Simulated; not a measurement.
**Cr2Te3: which magnetic order is lowest**

Aim: find out whether Cr2Te3 carries moments, and which collinear order costs least.

Calculated with an electronic-structure code; PBEsol with U = 3.5 eV on Cr d; plane-wave spin-polarised DFT, collinear, default PAW files, self-consistent single point.

### Step 1. Set-up

Symmetry: P-31c, No. 163, trigonal system. Conventional cell: a = 6.814 Å, b = 6.814 Å, c = 12.073 Å, α = 90.00°, β = 90.00°, γ = 120.00°. Cr has 6 Te at 2.71 Å and 2 Cr at 3.02 Å nearest. Cr has 6 Te at 2.78 Å nearest. Nearest to Cr lie 6 Te at 2.72 to 2.75 Å and 1 Cr at 3.02 Å. Nearest to Te lie 4 Cr at 2.71 to 2.78 Å. Farther neighbours and most contacts between anions are not listed.

### Step 2. Run 1 (ferro ++++++++)

The density is converged from the given moments; the state reached depends on that start.

All moments start parallel, the simplest order.

File input.yaml:

```yaml
crystal:
  lattice:
    - [6.814, 0.0, 0.0]
    - [-3.407, 5.9010971014, 0.0]
    - [0.0, 0.0, 12.073]
  atoms:
    - { symbol: Cr, position: [0.3333333333, 0.6666666667, 0.25], spin: 3.0 }
    - { symbol: Cr, position: [0.6666666667, 0.3333333333, 0.75], spin: 3.0 }
    - { symbol: Cr, position: [0.0, 0.0, 0.0], spin: 3.0 }
    - { symbol: Cr, position: [0.0, 0.0, 0.5], spin: 3.0 }
    - { symbol: Cr, position: [0.3333333333, 0.6666666667, 0.0], spin: 3.0 }
    - { symbol: Cr, position: [0.3333333333, 0.6666666667, 0.5], spin: 3.0 }
    - { symbol: Cr, position: [0.6666666667, 0.3333333333, 0.0], spin: 3.0 }
    - { symbol: Cr, position: [0.6666666667, 0.3333333333, 0.5], spin: 3.0 }
    - { symbol: Te, position: [0.3400333333, 0.0029666667, 0.372] }
    - { symbol: Te, position: [0.9970333333, 0.3370666667, 0.372] }
    - { symbol: Te, position: [0.6629333333, 0.6599666667, 0.372] }
    - { symbol: Te, position: [0.9970333333, 0.6599666667, 0.128] }
    - { symbol: Te, position: [0.6629333333, 0.0029666667, 0.128] }
    - { symbol: Te, position: [0.3400333333, 0.3370666667, 0.128] }
    - { symbol: Te, position: [0.6599666667, 0.9970333333, 0.628] }
    - { symbol: Te, position: [0.0029666667, 0.6629333333, 0.628] }
    - { symbol: Te, position: [0.3370666667, 0.3400333333, 0.628] }
    - { symbol: Te, position: [0.0029666667, 0.3400333333, 0.872] }
    - { symbol: Te, position: [0.3370666667, 0.9970333333, 0.872] }
    - { symbol: Te, position: [0.6599666667, 0.6629333333, 0.872] }
magnetization:
  spin_polarized: true
kpoints:
  mp_grid: { grid: [6, 6, 4] }
hamiltonian:
  xc: pbesol
  hubbard: { sites: [{ species: Cr, l: d, u_eff: 3.5 }] }
scf:
  occupations: { method: fermi_dirac, width: 0.05 }
checkpoint:
  write: ground.run
  compress: false
  write_wavefunctions: false
  write_every: 100000
```

Launch:

```
dft run input.yaml --threads 32 --pin off --max-ram 92160MiB --backend cuda --events-out ev --progress --plain --runs-dir out --max-vram 78GiB
```

Numbers of over 12 decimals in the logs are rounded to 6 here.

What it wrote:

```text
Cr: projections on atomic orbitals take those of the free atom [Ne] 3s2 3p6 3d5 4s1, of charge +0.00 (hamiltonian.pseudopotentials.projection_atoms); the dataset's partial waves leave at most 7.0e-7 of an orbital's norm unspanned inside its sphere
Te: projections on atomic orbitals take those of the free atom [Kr] 4d10 5s2 5p4, of charge +0.00 (hamiltonian.pseudopotentials.projection_atoms); the dataset's partial waves leave at most 7.8e-6 of an orbital's norm unspanned inside its sphere
Engine: dft, aarch64-unknown-linux-gnu
Pseudopotentials: kind: paw
Pseudopotential: Cr, paw, valence charge 14, recommended cutoff 420 eV (normal), Cr.paw
Pseudopotential: Te, paw, valence charge 16, recommended cutoff 420 eV (normal), Te.paw
Functional definition: PBEsol
  exchange = pbesol_x
  correlation = pbesol_c
concurrent solve slots: 24 of 32 are kept, ahead of what memory takes: no pass of the eigensolver takes more rounds on 24
device memory: the entry about to start is reckoned to put 25.3 GiB on a device that reports 148.3 GiB free (of which the cap on the GPU budget leaves the run 78.0 GiB)
GPU FFT provider: cuFFT
GPU libraries: cuBLAS 13.8.1, cuFFT 12.4.0, cuSOLVER 12.3.2
GPU matrix products: emulated (plane waves: as basis.precision tells), large ones in fixed point in workspaces of 1.00 GiB
Crystal: 20 atoms, lattice volume = 485.456 Å³
Basis set: ecut = 420 eV, 9533 PW (Γ)
Bands: 197, of which v1, the nominal top of the filled ones, is band 152 counted from 1 (151 counted from 0)
Symmetry: 12 space group operations
Space group: P-31c (ITA 163), of the structure as read, at distance tolerance 7.9e-5 Å
Magnetic group: BNS 163.79 (UNI 1309), of the structure as read, at distance tolerance 7.9e-5 Å
k-points: 24 of 144
Non-local potential: Cr, projectors of the file, l = 0: 3, l = 1: 2, l = 2: 3, l = 3: 1
Non-local potential: Te, projectors of the file, l = 0: 2, l = 1: 2, l = 2: 2, l = 3: 2
PAW form: soft (Blöchl's): semilocal exchange-correlation on the pseudo side does not see the compensation charge
PAW frozen core: Cr, regenerated for the run's functional, and the local potential with it (the file was generated under x = pbe(κ = 0.804, μ = 0.219515), c = pbe(β = 0.066725))
PAW frozen core: Te, regenerated for the run's functional, and the local potential with it (the file was generated under x = pbe(κ = 0.804, μ = 0.219515), c = pbe(β = 0.066725))
PAW one-centre angular grid: Cr, 590 points (default); XC on 64 Gauss nodes
PAW one-centre angular grid: Te, 590 points (default); XC on 64 Gauss nodes
Initial density: superposition of atomic densities (chi_scale 0.1, normalization cell)
Starting moments: Σ|m| = 24 μB on 8 of 20 sites
Initial wavefunctions: pseudopotential atomic-orbital guess
GPU buffer pool allocated for 186624 grid points (all kernels)
GPU transforms: local potential and band sums: pruned to the plane-wave sphere, on 45×45×81
Functional: x = pbesol(κ = 0.804, μ = 0.123457), c = pbesol(β = 0.046)
SCF iter   1: F=—  HF=-109600.300663 eV  |F-HF|=—  |Δ(HF+E_count)|=         —  Δρ=5.95e-2 (↑5.95e-2 ↓3.89e-2)  dr2=4.84e1  dr2_m=2.08e0  M=24.065 μB ∫|m|=28.836 μB  β_m=1.00  ethr=3.10e-3  ⟨swp⟩=6.2  Hψ=35179  notcnv=0  defer=70
preconditioner: auto → Kerker (q_TF=auto, 2.524 Å⁻¹)  [metal: Δε(μ)=0.006 eV  Ē_g=8.360 eV  σ=0.050 eV  W_gap=0.03  n_scr=134 (ndim 8)  ℏωp=18.5 eV  f_vac=0.007  D(μ)=10.87/eV (n_scr^D=66)]
spin=Collinear: Kerker preconditioning applied to the charge; magnetization (m = ρ↑ − ρ↓) channel mixes plain (no charge-response kernel on spin).
SCF iter   2: F=—  HF=-109598.087620 eV  |F-HF|=—  |Δ(HF+E_count)|=    2.21e0  Δρ=2.83e-2 (↑1.81e-2 ↓2.83e-2)  dr2=2.81e0  dr2_m=1.93e0  M=24.968 μB ∫|m|=33.560 μB  β_m=1.00  ethr=3.10e-3  ⟨swp⟩=3.0  Hψ=20448  notcnv=0  defer=1124
SCF iter   3: F=—  HF=-109597.777944 eV  |F-HF|=—  |Δ(HF+E_count)|=   3.10e-1  Δρ=9.31e-3 (↑9.31e-3 ↓8.62e-3)  dr2=8.84e-1  dr2_m=1.32e-1  M=25.075 μB ∫|m|=34.946 μB  β_m=1.00  ethr=9.25e-4  ⟨swp⟩=3.0  Hψ=11538  notcnv=0  defer=1126
SCF iter   4: F=—  HF=-109598.117715 eV  |F-HF|=—  |Δ(HF+E_count)|=   3.40e-1  Δρ=2.87e-3 (↑2.78e-3 ↓2.87e-3)  dr2=2.32e-1  dr2_m=3.37e-3  M=25.042 μB ∫|m|=35.292 μB  β_m=0.30  ethr=2.91e-4  ⟨swp⟩=3.2  Hψ=17226  notcnv=0  defer=1127
Mixer restart at iter 4: flushing history
spin-set hold released at iteration 4 (site moments contracting): the magnetisation degrees of freedom join the quasi-Newton model from the next iteration; the mixer history was flushed
SCF iter   5: F=—  HF=-109598.591796 eV  |F-HF|=—  |Δ(HF+E_count)|=   4.74e-1  Δρ=3.13e-3 (↑3.13e-3 ↓2.20e-3)  dr2=1.65e-1  dr2_m=1.39e-2  M=25.134 μB ∫|m|=35.563 μB  β_m=0.65  ethr=7.64e-5  ⟨swp⟩=2.6  Hψ=11521  notcnv=0  defer=1131
SCF iter   6: F=—  HF=-109599.104019 eV  |F-HF|=—  |Δ(HF+E_count)|=   5.12e-1  Δρ=4.07e-3 (↑4.07e-3 ↓1.63e-3)  dr2=1.53e-1  dr2_m=9.01e-3  M=25.107 μB ∫|m|=35.735 μB  β_m=0.58  ethr=5.42e-5  ⟨swp⟩=3.7  Hψ=18000  notcnv=0  defer=1129
SCF iter   7: F=—  HF=-109599.089118 eV  |F-HF|=—  |Δ(HF+E_count)|=   1.49e-2  Δρ=9.88e-4 (↑9.88e-4 ↓5.81e-4)  dr2=2.09e-2  dr2_m=1.41e-3  M=25.193 μB ∫|m|=35.993 μB  β_m=0.70  ethr=5.04e-5  ⟨swp⟩=2.7  Hψ=18171  notcnv=0  defer=1126
SCF iter   8: F=—  HF=-109599.089259 eV  |F-HF|=—  |Δ(HF+E_count)|=   1.41e-4  Δρ=9.95e-4 (↑9.95e-4 ↓3.22e-4)  dr2=1.40e-2  dr2_m=8.83e-4  M=25.190 μB ∫|m|=36.034 μB  β_m=0.61  ethr=6.89e-6  ⟨swp⟩=2.5  Hψ=11495  notcnv=0  defer=1126
SCF iter   9: F=—  HF=-109599.087771 eV  |F-HF|=—  |Δ(HF+E_count)|=   1.49e-3  Δρ=2.77e-4 (↑2.77e-4 ↓1.46e-4)  dr2=1.57e-3  dr2_m=6.76e-5  M=25.180 μB ∫|m|=36.046 μB  β_m=0.81  ethr=4.61e-6  ⟨swp⟩=2.1  Hψ=10954  notcnv=0  defer=1129
[...]
SCF 1 converged in 15 iterations: F = -109599.087734 eV  dr2 = 8.53e-8
  greatest PAW one-centre occupation: 1.000 electrons in one spin orbital (limit 2), on the Cr atom at site 7 (counted from 0), in its partial waves of l = 0
device memory: the entry about to start is reckoned to put 31.1 GiB on a device that reports 148.3 GiB free (of which the cap on the GPU budget leaves the run 78.0 GiB)
GPU FFT provider: cuFFT
GPU libraries: cuBLAS 13.8.1, cuFFT 12.4.0, cuSOLVER 12.3.2
GPU matrix products: emulated (plane waves: as basis.precision tells), large ones in fixed point in workspaces of 1.00 GiB
Symmetry: 4 space group operations
k-points: 47 of 144
Initial density: read from a saved state, or passed on in memory by an earlier SCF of this step, an earlier step, the calling program or the single point that the run made first
Starting moments: Σ|m| = 24 μB on 8 of 20 sites; this step starts from the density that it was given
GPU buffer pool allocated for 186624 grid points (all kernels)
GPU transforms: local potential and band sums: pruned to the plane-wave sphere, on 45×45×81
[...]
preconditioner: auto → Kerker (q_TF=auto, 2.524 Å⁻¹)  [metal: Δε(μ)=0.008 eV  Ē_g=8.517 eV  σ=0.050 eV  W_gap=0.04  n_scr=134 (ndim 8)  ℏωp=18.5 eV  f_vac=0.014  D(μ)=6.93/eV (n_scr^D=36)]
spin=Collinear: Kerker preconditioning applied to the charge; magnetization (m = ρ↑ − ρ↓) channel mixes plain (no charge-response kernel on spin).
[...]
SCF 2 converged in 8 iterations: F = -109599.087735 eV  dr2 = 2.27e-9
device memory: the entry about to start is reckoned to put 31.1 GiB on a device that reports 148.4 GiB free (of which the cap on the GPU budget leaves the run 78.0 GiB)
GPU FFT provider: cuFFT
GPU libraries: cuBLAS 13.8.1, cuFFT 12.4.0, cuSOLVER 12.3.2
GPU matrix products: emulated (plane waves: as basis.precision tells), large ones in fixed point in workspaces of 1.00 GiB
GPU buffer pool allocated for 186624 grid points (all kernels)
GPU transforms: local potential and band sums: pruned to the plane-wave sphere, on 45×45×81
[...]
preconditioner: auto → Kerker (q_TF=auto, 2.524 Å⁻¹)  [metal: Δε(μ)=0.011 eV  Ē_g=8.518 eV  σ=0.050 eV  W_gap=0.06  n_scr=134 (ndim 8)  ℏωp=18.5 eV  f_vac=0.014  D(μ)=6.45/eV (n_scr^D=34)]
spin=Collinear: Kerker preconditioning applied to the charge; magnetization (m = ρ↑ − ρ↓) channel mixes plain (no charge-response kernel on spin).
[...]
SCF iter   6: F=-109599.087735 eV  HF=-109599.087735 eV  |F-HF|=1.69e-9  |Δ(HF+E_count)|=  7.28e-11  Δρ=3.81e-7 (↑3.81e-7 ↓2.20e-7)  dr2=1.93e-9  dr2_m=1.05e-10  M=25.183 μB ∫|m|=36.046 μB  ethr=1.00e-12  ⟨swp⟩=1.6  Hψ=59831  notcnv=0
SCF 3 converged in 6 iterations: F = -109599.087735 eV  dr2 = 1.93e-9
concurrent solve slots: 24 of 32 are kept, ahead of what memory takes: no pass of the eigensolver takes more rounds on 24
device memory: the entry about to start is reckoned to put 22.4 GiB on a device that reports 160.7 GiB free (of which the cap on the GPU budget leaves the run 78.0 GiB)
GPU FFT provider: cuFFT
GPU libraries: cuBLAS 13.8.1, cuFFT 12.4.0, cuSOLVER 12.3.2
GPU matrix products: emulated (plane waves: as basis.precision tells), large ones in fixed point in workspaces of 1.00 GiB
GPU buffer pool allocated for 186624 grid points (all kernels)
GPU transforms: local potential and band sums: pruned to the plane-wave sphere, on 45×45×81
SCF iter   1: F=—  HF=-109594.140302 eV  |F-HF|=—  |Δ(HF+E_count)|=         —  Δρ=3.46e-2 (↑3.46e-2 ↓1.25e-3)  dr2=6.50e0  dr2_m=1.33e0  M=24.326 μB ∫|m|=34.225 μB  ethr=3.29e-7  ⟨swp⟩=1.4  Hψ=66995  notcnv=0
preconditioner: auto → Kerker (q_TF=auto, 2.524 Å⁻¹)  [metal: Δε(μ)=0.004 eV  Ē_g=8.459 eV  σ=0.050 eV  W_gap=0.02  n_scr=134 (ndim 8)  ℏωp=18.5 eV  f_vac=0.014  D(μ)=10.75/eV (n_scr^D=66)]
spin=Collinear: Kerker preconditioning applied to the charge; magnetization (m = ρ↑ − ρ↓) channel mixes plain (no charge-response kernel on spin).
SCF iter   2: F=—  HF=-109599.252500 eV  |F-HF|=—  |Δ(HF+E_count)|=         —  Δρ=1.06e-2 (↑1.06e-2 ↓2.47e-3)  dr2=1.17e0  dr2_m=8.15e-2  M=25.385 μB ∫|m|=36.337 μB  ethr=3.29e-7  ⟨swp⟩=1.8  Hψ=44794  notcnv=0
SCF iter   3: F=—  HF=-109599.090054 eV  |F-HF|=—  |Δ(HF+E_count)|=   1.62e-1  Δρ=1.51e-3 (↑1.51e-3 ↓4.11e-4)  dr2=2.30e-2  dr2_m=1.74e-3  M=25.205 μB ∫|m|=36.028 μB  ethr=3.29e-7  ⟨swp⟩=1.0  Hψ=29422  notcnv=0
SCF iter   4: F=—  HF=-109599.087953 eV  |F-HF|=—  |Δ(HF+E_count)|=   2.10e-3  Δρ=3.46e-4 (↑3.46e-4 ↓1.51e-4)  dr2=1.84e-3  dr2_m=7.34e-5  M=25.188 μB ∫|m|=36.032 μB  ethr=3.29e-7  ⟨swp⟩=1.0  Hψ=23288  notcnv=0
SCF iter   5: F=—  HF=-109599.087742 eV  |F-HF|=—  |Δ(HF+E_count)|=   2.11e-4  Δρ=6.12e-5 (↑6.12e-5 ↓1.60e-5)  dr2=5.60e-5  dr2_m=3.04e-6  M=25.184 μB ∫|m|=36.045 μB  ethr=3.29e-7  ⟨swp⟩=1.0  Hψ=19104  notcnv=0
SCF iter   6: F=—  HF=-109599.087735 eV  |F-HF|=—  |Δ(HF+E_count)|=   6.88e-6  Δρ=2.22e-5 (↑2.22e-5 ↓2.94e-6)  dr2=2.85e-6  dr2_m=5.21e-7  M=25.184 μB ∫|m|=36.046 μB  ethr=1.84e-8  ⟨swp⟩=1.0  Hψ=19104  notcnv=0
SCF iter   7: F=—  HF=-109599.087735 eV  |F-HF|=—  |Δ(HF+E_count)|=   2.40e-7  Δρ=3.48e-6 (↑3.48e-6 ↓1.38e-6)  dr2=1.51e-7  dr2_m=8.11e-9  M=25.183 μB ∫|m|=36.046 μB  ethr=9.39e-10  ⟨swp⟩=1.0  Hψ=19111  notcnv=0
SCF iter   8: F=-109599.087734 eV  HF=-109599.087735 eV  |F-HF|=3.15e-8  |Δ(HF+E_count)|=   1.14e-8  Δρ=1.64e-6 (↑1.64e-6 ↓5.29e-7)  dr2=3.29e-8  dr2_m=1.91e-9  M=25.183 μB ∫|m|=36.046 μB  ethr=3.29e-11  ⟨swp⟩=1.0  Hψ=19989  notcnv=0
SCF iter   9: F=-109599.087734 eV  HF=-109599.087735 eV  |F-HF|=3.17e-8  |Δ(HF+E_count)|=  5.82e-11  Δρ=1.64e-6 (↑1.64e-6 ↓5.33e-7)  dr2=3.31e-8  dr2_m=1.92e-9  M=25.183 μB ∫|m|=36.046 μB  ethr=1.08e-11  ⟨swp⟩=1.0  Hψ=23342  notcnv=0
SCF 4 converged in 9 iterations: F = -109599.087734 eV  dr2 = 3.31e-8
an SCF from another whole filling of 6 corrected shells (6 electrons), with 8 of the crystal's symmetry operations given up (47 k-points in place of 24), reached no lower state that the run goes on to. This is no proof of a minimum. Whole fillings of corrected shells: 3 of 3 tried, 0 with no close
SCF converged after 15 iterations
Magnetization: 25.1833 μB (164.5916 up, 139.4084 down)
Absolute magnetization: 36.0832 μB (∫|ρ↑−ρ↓|, with the PAW one-centre terms)
Spin contamination: 3.9406 ħ² per cell (⟨S²⟩ above its minimum at these occupations)
Per-site moments (μB) at R_I (Å): [(3.523126, 1.115895), (3.523126, 1.115895), (3.606664, 1.145391), (3.606664, 1.145391), (3.480800, 1.122046), (3.480800, 1.122046), (3.480800, 1.122046), (3.480800, 1.122046), (-0.289712, 1.115895), (-0.289712, 1.115895), (-0.289712, 1.115895), (-0.289712, 1.115895), (-0.289712, 1.115895), (-0.289712, 1.115895), (-0.289712, 1.115895), (-0.289712, 1.115895), (-0.289712, 1.115895), (-0.289712, 1.115895), (-0.289712, 1.115895), (-0.289712, 1.115895)]
Free energy (F): -109599.087734 eV
Harris-Foulkes:  -109599.087735 eV  (|F-HF|=2.78e-8)
Internal energy: -109599.038168 eV  (E = F + TS)
E sigma→0 (E₀):  -109599.062951 eV
Entropy (-TS):   -0.049566 eV (-2.478 meV/atom)
Fermi energy:    10.841793 eV
--- Per-component energies (eV) ---
  E_band       = -4744.785998
  E_kinetic    = 4925.075317
  E_local      = -28547.475486  (includes V_loc(G=0)·N_el)
  E_nonlocal   = -2997.869587
  E_hartree    = 15559.558384
  E_xc         = -2583.630354
  E_vxc        = -2662.946831  (∫ρ·V_xc dr)
  E_hubbard    = 12.608795  (on-site DFT+U / exact-exchange correction)
  E_vhub       = -44.091355  (the Hubbard potential's part of the band-sum identity)
  E_paw        = -64398.439850  (= ΣΔE_a)
  E_vpaw       = -6536.575288  (= ΣTr[D̂ρ^β])
  E_aug_tail   = 0.000668  (compensation charges beyond the density's cutoff)
  E_ewald      = -31574.643834
  E_core_change = 5.777778  (= ΣΔE_core)
  E_smearing   = -0.049566  (= −TS)
  E_closure    = 0.000000  (closes the sum)
  Σ components = -109599.087734   (vs F -109599.087734, Δ=0.00e0)
Occupation matrices written to <dir>
```

Run time: 2.2 min. Hardware: 1 × NVIDIA GB200 with 32 threads of Arm Neoverse V2, shared host; peak memory 7.5 GiB.

The column dr2 measures how far the density is from self-consistency, as an energy; F and HF (Harris–Foulkes) agree once it is small.

Site moment by atom:

| atom | site moment (μB) |
| --- | --- |
| Cr1 | 3.52 |
| Cr2 | 3.52 |
| Cr3 | 3.61 |
| Cr4 | 3.61 |
| Cr5 | 3.48 |
| Cr6 | 3.48 |
| Cr7 | 3.48 |
| Cr8 | 3.48 |
| Te9 | -0.29 |
| Te10 | -0.29 |
| Te11 | -0.29 |
| Te12 | -0.29 |
| Te13 | -0.29 |
| Te14 | -0.29 |
| Te15 | -0.29 |
| Te16 | -0.29 |
| Te17 | -0.29 |
| Te18 | -0.29 |
| Te19 | -0.29 |
| Te20 | -0.29 |

The run ends ferromagnetic, with moments up to 3.61 μB.

(Continued in part 2 of 3.)

[Logs and program files are shortened in this print: banners, set-up blocks, solver, clock and traceback lines can be left out without a mark of their own.]

[Logs are printed without paths, hosts, clocks, repeated set-up lines and the standing remarks that a program may print on its own settings, such as how far it seeks lower states.]

[Hosts, paths, dates, database ids (printed as entryN), source tags and the programs' standing remarks are cut or masked in the printed files.]

[Where a cell is said to come from a database of computed structures, the database is the Materials Project.]
